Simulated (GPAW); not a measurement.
# Bands by layer and vacuum level of bilayer BN, part 2 of 3

How far below the vacuum do the levels of bilayer BN lie, and where along the normal do they sit?

GPAW 26.7.0; DFT, PBEsol, PAW datasets of GPAW, plane waves, scalar-relativistic.

So far: Starting point; The crystal that the slab is cut from.

**3. Relaxation**

System of this step: BN. The cell holds 4 atoms: 2 N and 2 B. Its edges and angles: a = 2.498 Å, b = 2.498 Å, c = 18.318 Å, α = 90.0°, β = 90.0°, γ = 120.0°. It derives from BN. How the cell was made: sheets cut from a layered crystal; 2 sheets. Regions: L1, 2 atoms (1 B and 1 N); L2, 2 atoms (1 B and 1 N). Vacuum lies along c.

Levels and vacuum steps follow bond lengths, so the atoms are relaxed first.

File run.py:

```python
import json
import numpy as np
from ase import Atoms
from ase.parallel import paropen
from gpaw import GPAW, PW, FermiDirac, Mixer, MixerDif, setup_paths
from ase.constraints import FixAtoms
from ase.optimize import BFGS

setup_paths.insert(0, '.')
atoms = Atoms(['N', 'B', 'N', 'B'],
              cell=[[2.49824, 0.0, 0.0], [-1.24912, 2.163539, 0.0], [0.0, 0.0, 18.31785]],
              scaled_positions=[[0.333333, 0.666667, 0.590563], [0.666667, 0.333333, 0.590563], [0.666667, 0.333333, 0.409437], [0.333333, 0.666667, 0.409437]],
              pbc=(True, True, True))
params = dict(mode=PW(500),
              xc='PBEsol',
              kpts={'size': (12, 12, 1), 'gamma': True},
              occupations=FermiDirac(0.02),
              nbands=-8,
              maxiter=200,
              txt='gs.txt',
              mixer=Mixer(0.05, 8, 80))
atoms.calc = calc = GPAW(**params)
opt = BFGS(atoms, trajectory='relax.traj', logfile='relax.log')
done = opt.run(fmax=0.03, steps=45)
atoms.get_potential_energy()
ef = calc.get_fermi_level()
nk, ns = len(calc.get_ibz_k_points()), calc.get_number_of_spins()
out = dict(free=atoms.get_potential_energy(force_consistent=True), ef=ef, nel=calc.get_number_of_electrons(), cell=atoms.cell[:], frac=atoms.get_scaled_positions(wrap=False),
           eig=[[calc.get_eigenvalues(k, s) for k in range(nk)] for s in range(ns)], forces=atoms.get_forces(apply_constraint=False), done=bool(done))
out['v'] = calc.get_electrostatic_potential().mean(axis=(0, 1))
with paropen('out.json', 'w') as f:
    json.dump(out, f, default=lambda a: a.tolist())
```

Launch:

```
gpaw-setup -f PBEsol N > setup.log
gpaw-setup -f PBEsol B > setup.log
OMP_NUM_THREADS=1 mpirun -n 4 gpaw python run.py > run.log
```

Numbers of over 12 decimals in the logs are rounded to 6 here.

Log:

```text
__  _  _
 | _ |_)|_||  |
 |__||  | ||/\| - 26.7.0

units:  Angstrom and eV
cores:  4
OpenMP: True

Versions:

Paths:

Git-hashes:

OMP_NUM_THREADS: 1

Environment variables:
  GPAW_CPUPY:          False
  GPAW_DEBUG:          False
  GPAW_MPI_BACKEND:    cgpaw
  GPAW_MPI_OPTIONS:    None
  GPAW_NO_C_EXTENSION: False
  GPAW_NO_GPU_MPI:     False
  GPAW_TRACE:          False
  GPAW_USE_GPUS:       False

Input parameters:
  mode=PW(ecut=500.0),
  kpts=MonkhorstPack(size=(12, 12, 1), gamma=True),
  maxiter=200,
  mixer=Pulay(name='pulay', nmaxold=8, beta=0.05, weight=80, sigma=0.015, g_ss=None),
  nbands=-8,
  occupations=Occupations(name='fermi-dirac', width=0.02, fixmagmom=False),
  xc=XC(name='PBEsol')

Diagonalizing LCAO Hamiltonian
Converting LCAO to pw mode

        N B

        B N

Atoms  # Å, Bohr magnetons
|   | symbol |         x |        y |         z |    initial magnetic moments |
|---|--------|-----------|----------|-----------|-----------------------------|
| 0 |      N | -0.000001 | 1.442360 | 10.817844 | ( 0.0000,  0.0000,  0.0000) |
| 1 |      B |  1.249121 | 0.721179 | 10.817844 | ( 0.0000,  0.0000,  0.0000) |
| 2 |      N |  1.249121 | 0.721179 |  7.500006 | ( 0.0000,  0.0000,  0.0000) |
| 3 |      B | -0.000001 | 1.442360 |  7.500006 | ( 0.0000,  0.0000,  0.0000) |

Unit cell  # Å
| periodic |         x |        y |         z |   lengths |     angles |
|----------|-----------|----------|-----------|-----------|------------|
|      yes |  2.498240 | 0.000000 |  0.000000 |  2.498240 |  90.000000 |
|      yes | -1.249120 | 2.163539 |  0.000000 |  2.498240 |  90.000000 |
|      yes |  0.000000 | 0.000000 | 18.317850 | 18.317850 | 120.000003 |

Number of symmetries: 2
Symmetry operations  # r_c * U_cc + t_c -> r_c
|   | kind |            matrix            |
|---|------|------------------------------|
| 0 |  E   |  1, 0, 0,  0, 1, 0,  0, 0, 1 |
| 1 |  i   | -1, 0, 0,  0,-1, 0,  0, 0,-1 |

BZ-sampling:
  Number of BZ points: 144
  Number of IBZ points: 74

  Monkhorst-Pack size: [12, 12, 1]
  Monkhorst-Pack shift: [0.041667, 0.041667, 0.0]

K-points  # in reciprocal-cell coordinates
|     |                                coordinates |     weight |
|-----|--------------------------------------------|------------|
|   0 | ( -0.00000000,  -0.00000000,   0.00000000) | 0.00694444 |
|   1 | ( -0.00000000,   0.08333333,   0.00000000) | 0.01388889 |
|   2 | ( -0.00000000,   0.16666667,   0.00000000) | 0.01388889 |
|   3 | ( -0.00000000,   0.25000000,   0.00000000) | 0.01388889 |
|   4 | ( -0.00000000,   0.33333333,   0.00000000) | 0.01388889 |
|   5 | ( -0.00000000,   0.41666667,   0.00000000) | 0.01388889 |
|   6 | ( -0.00000000,   0.50000000,   0.00000000) | 0.00694444 |
|   7 | (  0.08333333,  -0.41666667,   0.00000000) | 0.01388889 |
|   8 | (  0.08333333,  -0.33333333,   0.00000000) | 0.01388889 |
|   9 | (  0.08333333,  -0.25000000,   0.00000000) | 0.01388889 |
| ... |                                            |            |
|  73 | (  0.50000000,   0.50000000,   0.00000000) | 0.00694444 |

Plane wave coefficients: 2555
Cutoff: 500.0 eV

Spin-components: 1 (collinear spins)
Bands:           16
Projectors:      20
Spin-degeneracy: 2
Datatype:        complex128

  Storage: CPU
  Wave functions: 47_757_824 bytes (11_939_456 per core)
  Projectors: 68_651_872 bytes (17_162_968 per core)

Parallelization:
  kpt:    4
  domain: 1
  band:   1

Density:
  Valence electrons: 16.0
  Components: 1
  Grid points: [14 14 96]
  Charge: 0.0  # |e|

Potential:
  Grid points: [14 14 96]

species:
  N:
    name:    Nitrogen
    Z:       7.0
    valence: 5
    core:    2
    charge:  0.0  # [|e|]
    compensation charges:
      type: gauss
      rc: 0.18  # [Å]
      lmax: 2
    cutoffs:
      filter: 1.11  # [Å]
      core: 0.96  # [Å]
    projectors
    | kind |    occ | energy [eV] | rcut [Å] |
    |------|--------|-------------|----------|
    |   2s |  2.000 |     -18.455 |    0.603 |
    |   2p |  3.000 |      -7.035 |    0.529 |
    |    s |        |       8.756 |    0.603 |
    |    p |        |      20.177 |    0.529 |
    |    d |        |       0.000 |    0.577 |

    Using partial waves for N as LCAO basis

  B:
    name:    Boron
    Z:       5.0
    valence: 3
    core:    2
    charge:  0.0  # [|e|]
    compensation charges:
      type: gauss
      rc: 0.20  # [Å]
      lmax: 2
    cutoffs:
      filter: 1.14  # [Å]
      core: 1.42  # [Å]
    projectors
    | kind |    occ | energy [eV] | rcut [Å] |
    |------|--------|-------------|----------|
    |   2s |  2.000 |      -9.361 |    0.635 |
    |   2p |  1.000 |      -3.555 |    0.635 |
    |    s |        |      17.850 |    0.635 |
    |    p |        |      23.657 |    0.635 |
    |    d |        |       0.000 |    0.635 |

    Using partial waves for B as LCAO basis

Reference energy: -4283.654871  # eV

eigensolver:
  PPCG
  Converge bands: occupied
  niter=2

density mixing:
  Pulay-Mixer
  Linear mixing parameters: 0.05
  Old densities: 8
  Fourier metric: weight=80, sigma=0.015

occupation numbers:
  Fermi-Dirac:
    width: 0.0200  # eV

poisson solver:
  ecut: 4000.0  # eV

xc functional:
  name: PBEsol with 2 nearest neighbor stencil

Initialization done in: 1.705 s

convergence criteria:
- Maximum [total energy] change in last 3 cyles: 0.0005 eV / valence electron
- Maximum integral of absolute [dens]ity change: 0.0001 electrons / valence electron
- Maximum integral of absolute [eigenst]ate change: 4e-08 eV^2 / valence electron
maximum number of iterations: 200

SCF iterations
|iter     |     time |      energy | eigst |  dens |
|---------|----------|-------------|-------|-------|
|iter:   1|       0s |  -38.465919 | +0.47 |       |
|iter:   2|       0s |  -37.907222 | -1.06 | -0.66 |
|iter:   3|       1s |  -35.674533 | -0.63 | -0.70 |
|iter:   4|       1s |  -35.671472 | -2.42 | -1.17 |
|iter:   5|       1s |  -35.512654 | -1.42 | -1.17 |
|iter:   6|       2s |  -35.487451 | -2.83 | -1.77 |
|iter:   7|       2s |  -35.492569 | -3.08 | -1.87 |
|iter:   8|       2s |  -35.488999c| -3.19 | -2.16 |
|iter:   9|       3s |  -35.489074c| -4.90 | -2.92 |
|iter:  10|       3s |  -35.489011c| -5.46 | -2.86 |
|iter:  11|       3s |  -35.489015c| -5.97 | -3.11 |
|iter:  12|       4s |  -35.489013c| -5.56 | -3.19 |
|iter:  13|       4s |  -35.489013c| -7.37 | -4.32c|
|iter:  14|       4s |  -35.489013c| -7.66c| -4.52c|

Converged in 14 steps
SCF loop duration: 4.590 s (0.328 s/step)
Energy contributions relative to reference atoms: (reference = -4283.654871)

Energy contributions:
[...]
|iter:   6|      17s |  -35.480960 | -4.14 | -2.09 |
[...]
|iter:  13|      19s |  -35.477622c| -7.55c| -4.02c|

Converged in 13 steps
SCF loop duration: 4.209 s (0.324 s/step)
Energy contributions relative to reference atoms: (reference = -4283.654871)

Energy contributions:
  Kinetic:          30.107112
  Coulomb:         -29.371431
  Zero:             -0.129591
  External:          0.000000
  Xc:              -36.083712
  Entropy:          -0.000000
  Spinorbit:         0.000000
  ----------------------------
  Free energy:     -35.477622
  Extrapolated:    -35.477622

dipole moment: (-0.000004, -0.000007, -0.000062)  # |e|*Ang

Fermi level: 0.357
Eigenvalues  # (at kpt = [-0.000, -0.000, 0.000])
| band index |      eig [eV] | occ [0-2] |
|------------|---------------|-----------|
[...]
Gap: 4.520 eV
Transition (v -> c):
  (s=0, k=52, n=7, [0.33, 0.33, 0.00]) -> (s=0, k=6, n=8, [-0.00, 0.50, 0.00])
Direct/indirect transitions are different
Direct gap: 4.632 eV
Transition at: (s=0, k=52, n=7, [0.33, 0.33, 0.00])

Forces  # eV/Ang
|        x |        y |        z |
|----------|----------|----------|
[...]
Force computation time: 0.041  # s

        N B

        B N

Atoms  # Å, Bohr magnetons
|   | symbol |         x |        y |         z |    initial magnetic moments |
|---|--------|-----------|----------|-----------|-----------------------------|
| 0 |      N |  0.000593 | 1.442061 | 10.968847 | ( 0.0000,  0.0000,  0.0000) |
| 1 |      B |  1.249737 | 0.720813 | 10.987029 | ( 0.0000,  0.0000,  0.0000) |
| 2 |      N |  1.248527 | 0.721478 |  7.349003 | ( 0.0000,  0.0000,  0.0000) |
| 3 |      B | -0.000617 | 1.442726 |  7.330821 | ( 0.0000,  0.0000,  0.0000) |

Unit cell  # Å
| periodic |         x |        y |         z |   lengths |     angles |
|----------|-----------|----------|-----------|-----------|------------|
|      yes |  2.498240 | 0.000000 |  0.000000 |  2.498240 |  90.000000 |
|      yes | -1.249120 | 2.163539 |  0.000000 |  2.498240 |  90.000000 |
|      yes |  0.000000 | 0.000000 | 18.317850 | 18.317850 | 120.000003 |

Initialization done in: 0.092 s

convergence criteria:
- Maximum [total energy] change in last 3 cyles: 0.0005 eV / valence electron
- Maximum integral of absolute [dens]ity change: 0.0001 electrons / valence electron
- Maximum integral of absolute [eigenst]ate change: 4e-08 eV^2 / valence electron
maximum number of iterations: 200

SCF iterations
|iter     |     time |      energy | eigst |  dens |
|---------|----------|-------------|-------|-------|
|iter:   1|      19s |  -35.640376 | -1.37 |       |
|iter:   2|      20s |  -35.595653 | -3.25 | -1.52 |
|iter:   3|      20s |  -35.481888 | -2.13 | -1.59 |
|iter:   4|      20s |  -35.481923 | -4.16 | -2.57 |
[...]
|iter:   9|      22s |  -35.481679c| -6.08 | -3.61 |
|iter:  10|      22s |  -35.481679c| -7.41c| -4.28c|

Converged in 10 steps
SCF loop duration: 3.239 s (0.324 s/step)
Energy contributions relative to reference atoms: (reference = -4283.654871)

Energy contributions:
  Kinetic:          30.136062
  Coulomb:         -29.390326
  Zero:             -0.126332
  External:          0.000000
  Xc:              -36.101083
  Entropy:          -0.000000
  Spinorbit:         0.000000
  ----------------------------
  Free energy:     -35.481679
  Extrapolated:    -35.481679

dipole moment: (0.000004, 0.000007, 0.000063)  # |e|*Ang

Fermi level: 0.357
Eigenvalues  # (at kpt = [-0.000, -0.000, 0.000])
| band index |      eig [eV] | occ [0-2] |
|------------|---------------|-----------|
[...]
Gap: 4.496 eV
Transition (v -> c):
  (s=0, k=52, n=7, [0.33, 0.33, 0.00]) -> (s=0, k=6, n=8, [-0.00, 0.50, 0.00])
Direct/indirect transitions are different
Direct gap: 4.638 eV
Transition at: (s=0, k=52, n=7, [0.33, 0.33, 0.00])

Forces  # eV/Ang
|        x |        y |        z |
|----------|----------|----------|
|  0.00135 | -0.00279 |  0.27598 |  # N    0
| -0.00104 |  0.00264 | -0.27610 |  # B    1
| -0.00135 |  0.00279 | -0.27598 |  # N    2
|  0.00104 | -0.00264 |  0.27610 |  # B    3

Force computation time: 0.042  # s

        N B

        B N

Atoms  # Å, Bohr magnetons
|   | symbol |         x |        y |         z |    initial magnetic moments |
|---|--------|-----------|----------|-----------|-----------------------------|
| 0 |      N |  0.000226 | 1.442230 | 10.878016 | ( 0.0000,  0.0000,  0.0000) |
| 1 |      B |  1.249379 | 0.721078 | 10.874805 | ( 0.0000,  0.0000,  0.0000) |
| 2 |      N |  1.248894 | 0.721309 |  7.439834 | ( 0.0000,  0.0000,  0.0000) |
| 3 |      B | -0.000259 | 1.442461 |  7.443045 | ( 0.0000,  0.0000,  0.0000) |

Unit cell  # Å
| periodic |         x |        y |         z |   lengths |     angles |
|----------|-----------|----------|-----------|-----------|------------|
|      yes |  2.498240 | 0.000000 |  0.000000 |  2.498240 |  90.000000 |
|      yes | -1.249120 | 2.163539 |  0.000000 |  2.498240 |  90.000000 |
|      yes |  0.000000 | 0.000000 | 18.317850 | 18.317850 | 120.000003 |

Initialization done in: 0.092 s

convergence criteria:
- Maximum [total energy] change in last 3 cyles: 0.0005 eV / valence electron
- Maximum integral of absolute [dens]ity change: 0.0001 electrons / valence electron
- Maximum integral of absolute [eigenst]ate change: 4e-08 eV^2 / valence electron
maximum number of iterations: 200

SCF iterations
|iter     |     time |      energy | eigst |  dens |
|---------|----------|-------------|-------|-------|
|iter:   1|      23s |  -36.401338 | -0.69 |       |
|iter:   2|      23s |  -36.143232 | -2.54 | -1.15 |
|iter:   3|      23s |  -35.503375 | -1.39 | -1.23 |
|iter:   4|      24s |  -35.501793 | -3.21 | -2.21 |
|iter:   5|      24s |  -35.495748c| -3.35 | -2.22 |
|iter:   6|      24s |  -35.495701c| -5.31 | -2.63 |
|iter:   7|      25s |  -35.495397c| -4.08 | -2.65 |
|iter:   8|      25s |  -35.495392c| -5.90 | -3.08 |
|iter:   9|      25s |  -35.495351c| -5.48 | -3.12 |
|iter:  10|      26s |  -35.495345c| -5.86 | -3.59 |
|iter:  11|      26s |  -35.495345c| -7.06 | -4.00 |
|iter:  12|      26s |  -35.495345c| -7.51c| -4.67c|

Converged in 12 steps
SCF loop duration: 3.745 s (0.312 s/step)
Energy contributions relative to reference atoms: (reference = -4283.654871)

Energy contributions:
  Kinetic:          30.276803
  Coulomb:         -29.474650
  Zero:             -0.137005
  External:          0.000000
  Xc:              -36.160493
  Entropy:          -0.000000
  Spinorbit:         0.000000
  ----------------------------
  Free energy:     -35.495345
  Extrapolated:    -35.495345

dipole moment: (0.000001, 0.000001, 0.000009)  # |e|*Ang

Fermi level: 0.557
Eigenvalues  # (at kpt = [-0.000, -0.000, 0.000])
| band index |      eig [eV] | occ [0-2] |
|------------|---------------|-----------|
[...]
|          8 |         2.479 |     0.000 |
|          9 |         3.110 |     0.000 |
|         10 |         3.637 |     0.000 |
|         11 |         5.142 |     0.000 |
|         12 |         5.244 |     0.000 |
|         13 |         7.428 |     0.000 |
|         14 |         8.407 |     0.000 |
|         15 |        10.325 |     0.000 |

Gap: 4.438 eV
Transition (v -> c):
  (s=0, k=52, n=7, [0.33, 0.33, 0.00]) -> (s=0, k=67, n=8, [0.50, -0.00, 0.00])
Direct/indirect transitions are different
Direct gap: 4.661 eV
Transition at: (s=0, k=52, n=7, [0.33, 0.33, 0.00])

Forces  # eV/Ang
|        x |        y |        z |
|----------|----------|----------|
|  0.00173 |  0.00126 | -0.02844 |  # N    0
| -0.00142 | -0.00143 |  0.02261 |  # B    1
| -0.00173 | -0.00126 |  0.02844 |  # N    2
|  0.00142 |  0.00143 | -0.02261 |  # B    3

Force computation time: 0.041  # s

timing:  # [seconds]
  Total:  28.381  # ━━━━━━━━━━━━━━━━━━━━━━━━━━━━━━━━━━━━━━━━━━━━━━━━━━━━━━━━━
  Init:    1.482  # ━━━
  SCF:    25.467  # ━━━━━━━━━━━━━━━━━━━━━━━━━━━━━━━━━━━━━━━━━━━━━━━━━━━
  Forces:  0.372  # ╸
  Move:    0.737  # ━╸

Max RSS: 208.078  # MiB
```

Elapsed: 30 s, on 4 MPI ranks of AMD EPYC 9R45, shared host; 2 min of CPU time.

Relaxation path:

```
step  energy less that of the first step (eV)  largest force (eV/Å)
   1                                   0.0000                0.1104
   2                                  -0.0003                0.0851
   3                                  -0.0008                0.0801
   4                                  -0.0010                0.0870
   5                                  -0.0021                0.1136
   6                                  -0.0042                0.0803
   7                                   0.0114                0.4761
   8                                   0.0073                0.2761
   9                                  -0.0063                0.0285
```

The atoms that moved most (Å):

```
atom     dx     dy      dz  length
  N1  0.000  0.000   0.060   0.060
  N3  0.000  0.000  -0.060   0.060
  B4  0.000  0.000  -0.057   0.057
  B2  0.000  0.000   0.057   0.057
```

The relaxed structure:

```xyz
4
Lattice="2.4982 0.0000 0.0000 -1.2491 2.1635 0.0000 0.0000 0.0000 18.3178" Properties=species:S:1:pos:R:3
N     0.0002    1.4422   10.8780
B     1.2494    0.7211   10.8748
N     1.2489    0.7213    7.4398
B    -0.0003    1.4425    7.4430
```

This step gave:

```yaml
fermi_energy: 0.5572 eV
gap_on_the_k_mesh: 4.438 eV
ionisation_potential_upper_face: 5.925 eV
upper_vacuum_level_less_the_lowest_empty_level_kohn_sham_affinity: 1.487 eV
ionisation_potential_lower_face: 5.925 eV
```

The relaxation ends 1.6 meV an atom lower, with a reported largest force of 0.029 eV/Å.

[end of part 2 of 3]

[Logs are printed without paths, hosts, clocks, repeated set-up lines and the standing remarks that a program may print on its own settings, such as how far it seeks lower states.]

[Hosts, paths, dates, database ids (printed as entryN), source tags and the programs' standing remarks are cut or masked in the printed files.]

[Maps of the electrostatic potential energy from the unnamed code leave out the sawtooth potential of an applied field or a dipole correction, so their vacuum need not be flat; work functions include it.]
